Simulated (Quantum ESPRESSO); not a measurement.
# SiC (Moissanite): zone-centre phonons, part 3 of 3

Aim: the zone-centre modes of SiC (Moissanite).

Quantum ESPRESSO 7.5; DFT LDA, scalar-relativistic, plane waves, PseudoDojo norm-conserving pseudopotentials.

So far. Step 5 (Zone-centre response): The acoustic modes at Γ come out as far as 0.9 cm⁻¹ from zero, where they should vanish, a small numerical error; the Born charges miss their sum rule by 0.024 e, which is fair. Step 6 (Zone-centre analysis): The rule moves no optical mode by more than 0.1 cm⁻¹. The relaxed cell has a = 3.054, c = 5.012 Å (conventional setting).

### 7. The LO-TO splitting (1 0 0)

A longitudinal polar mode sets up a macroscopic field that stiffens it; the term hangs on the direction from which q goes to zero.

dynmat.in

```
&input
   fildyn = 'g.dyn'
   asr = 'crystal'
   fileig = 'dynmat.eig'
   q(1) = 1.0
   q(2) = 0.0
   q(3) = 0.0
/
```

Run with:

```
$ dynmat.x -in dynmat.in > dynmat.out
```

Output:

```text
[banner, memory and clock lines left out]
Program DYNMAT v.7.5

     Reading Dynamical Matrix from file g.dyn
     ...Force constants read
     ...epsilon and Z* read
     Acoustic Sum Rule: || Z*(ASR) - Z*(orig)|| =    1.684637E-02
     Acoustic Sum Rule: ||dyn(ASR) - dyn(orig)||=    3.197843E-06

     Polarizability (A^3 units)
     multiply by 0.333695 for Clausius-Mossotti correction
        18.973344    0.000000    0.000000
         0.000000   18.973344    0.000000
         0.000000    0.000000   19.952344

     IR activities are in (D/A)^2/amu units

# mode   [cm-1]    [THz]      IR
    1      0.00    0.0000    0.0000
    2      0.00    0.0000    0.0000
    3      0.00    0.0000    0.0000
    4    258.98    7.7639    0.0000
    5    258.98    7.7639    0.0000
    6    599.03   17.9584    0.0000
    7    768.35   23.0344    0.0000
    8    768.35   23.0344    0.0000
    9    771.54   23.1302   45.5830
   10    801.57   24.0306   39.6181
   11    843.17   25.2777    0.0000
   12    972.36   29.1505   39.6181

[end of the log left out, with the tail of the file of modes that dynmat.x writes under the same name]
```

Wall time 0.61 s (1 thread of Intel Xeon Platinum 8488C (Sapphire Rapids), shared host).

This step gave:

```
highest mode moved by the LO-TO term : 972.4 cm⁻¹
```

Zone-centre frequencies as printed; negative means imaginary. Modes:

```
mode  frequency (cm⁻¹)
   1                 0
   2                 0
   3                 0
   4               259
   5               259
   6               599
   7             768.4
   8             768.4
   9             771.5
  10             801.6
  11             843.2
  12             972.4
```

The field moves one mode, from 802 to 972 cm⁻¹; the others stay.

### 8. The LO-TO splitting (0 0 1)

dynmat.in

```
&input
   fildyn = 'g.dyn'
   asr = 'crystal'
   fileig = 'dynmat.eig'
   q(1) = 0.0
   q(2) = 0.0
   q(3) = 1.0
/
```

Run with:

```
$ dynmat.x -in dynmat.in > dynmat.out
```

Output:

```text
[banner, memory and clock lines left out]
Program DYNMAT v.7.5

     Reading Dynamical Matrix from file g.dyn
     ...Force constants read
     ...epsilon and Z* read
     Acoustic Sum Rule: || Z*(ASR) - Z*(orig)|| =    1.684637E-02
     Acoustic Sum Rule: ||dyn(ASR) - dyn(orig)||=    3.197843E-06

     Polarizability (A^3 units)
     multiply by 0.333695 for Clausius-Mossotti correction
        18.973344    0.000000    0.000000
         0.000000   18.973344    0.000000
         0.000000    0.000000   19.952344

     IR activities are in (D/A)^2/amu units

# mode   [cm-1]    [THz]      IR
    1      0.00    0.0000    0.0000
    2      0.00    0.0000    0.0000
    3      0.00    0.0000    0.0000
    4    258.98    7.7639    0.0000
    5    258.98    7.7639    0.0000
    6    599.03   17.9584    0.0000
    7    768.35   23.0344    0.0000
    8    768.35   23.0344    0.0000
    9    801.57   24.0306   39.6181
   10    801.57   24.0306   39.6181
   11    843.17   25.2777    0.0000
   12    963.91   28.8972   45.5830

[end of the log left out, with the tail of the file of modes that dynmat.x writes under the same name]
```

Run time: 0.61 s. Hardware: 1 thread.

This step gave:

| Property | Result |
| --- | --- |
| highest mode moved by the LO-TO term | 963.9 cm⁻¹ |

Zone-centre frequencies as printed; negative means imaginary. Modes:

```
mode  frequency (cm⁻¹)
   1                 0
   2                 0
   3                 0
   4               259
   5               259
   6               599
   7             768.4
   8             768.4
   9             801.6
  10             801.6
  11             843.2
  12             963.9
```

The field moves one mode, from 772 to 964 cm⁻¹; the others stay.

### 9. Modes along a direction of q (1 1 1)

dynmat.in

```
&input
   fildyn = 'g.dyn'
   asr = 'crystal'
   fileig = 'dynmat.eig'
   q(1) = 1.0
   q(2) = 1.0
   q(3) = 1.0
/
```

Run with:

```
$ dynmat.x -in dynmat.in > dynmat.out
```

Output:

```text
[banners, grids, parts of the stress and lines that vanish by symmetry left out]
[banner, memory and clock lines left out]
Program DYNMAT v.7.5

     Reading Dynamical Matrix from file g.dyn
     ...Force constants read
     ...epsilon and Z* read
     Acoustic Sum Rule: || Z*(ASR) - Z*(orig)|| =    1.684637E-02
     Acoustic Sum Rule: ||dyn(ASR) - dyn(orig)||=    3.197843E-06

     Polarizability (A^3 units)
     multiply by 0.333695 for Clausius-Mossotti correction
        18.973344    0.000000    0.000000
         0.000000   18.973344    0.000000
         0.000000    0.000000   19.952344

     IR activities are in (D/A)^2/amu units

# mode   [cm-1]    [THz]      IR
    1     -0.00   -0.0000    0.0000
    2     -0.00   -0.0000    0.0000
[...]
11    843.17   25.2777    0.0000
   12    969.74   29.0720   41.4075

[end of the log left out, with the tail of the file of modes that dynmat.x writes under the same name]
```

Wall time 0.61 s (1 thread).

This step gave:

```yaml
highest_mode_moved_by_the_lo_to_term: 969.7 cm⁻¹
```

Zone-centre frequencies as printed; negative means imaginary. Modes:

```
mode  frequency (cm⁻¹)
   1                 0
   2                 0
   3                 0
   4               259
   5               259
   6               599
   7             768.4
   8             768.4
   9             781.6
  10             801.6
  11             843.2
  12             969.7
```

The field moves 2 modes; the highest of them now lies at 970 cm⁻¹, where the highest that moved away lay at 802.

### 10. Results

```
space group after relaxation                                           : P6_3mc
volume per atom                                                        : 10.1 Å³
gap on the k-mesh                                                      : 2.14 eV
highest optical zone-centre mode (no LO-TO term)                       : 843.2 cm⁻¹
lowest optical zone-centre mode                                        : 259.0 cm⁻¹
highest mode moved by the LO-TO term                                   : 972.4 cm⁻¹
mean high-frequency dielectric constant                                : 6.99
largest Born charge in size (third of the trace)                       : 2.76 e
mean static dielectric constant                                        : 10.5
imaginary optical modes at the zone centre (no q mesh in this session) : none
```

In words: At the LDA level the optical modes of SiC (Moissanite) at the zone centre (no LO-TO term) run from 259 to 843 cm⁻¹. Along the directions run, the highest mode that the macroscopic field moves lies at 972 cm⁻¹. Lattice motion raises the mean dielectric constant from 6.990 to 10.50. Of the 9 optical modes, 4 are Raman active alone, 2 are silent and 3 are both infrared and Raman active. Left out of this account: PBE with PseudoDojo NC, since it is gradient-corrected and no frozen-mode check or second program bears its response out. What is said of the levels holds for those shown. These are harmonic frequencies at zero temperature: anharmonic shifts and linewidths and thermal expansion are left out.

[Host names and launcher messages were left out of these logs when they were recorded.]

[Logs are printed without paths, hosts, clocks, repeated set-up lines and the standing remarks that a program may print on its own settings, such as how far it seeks lower states.]

[Hosts, paths, dates, database ids (printed as entryN), source tags and the programs' standing remarks are cut or masked in the printed files.]
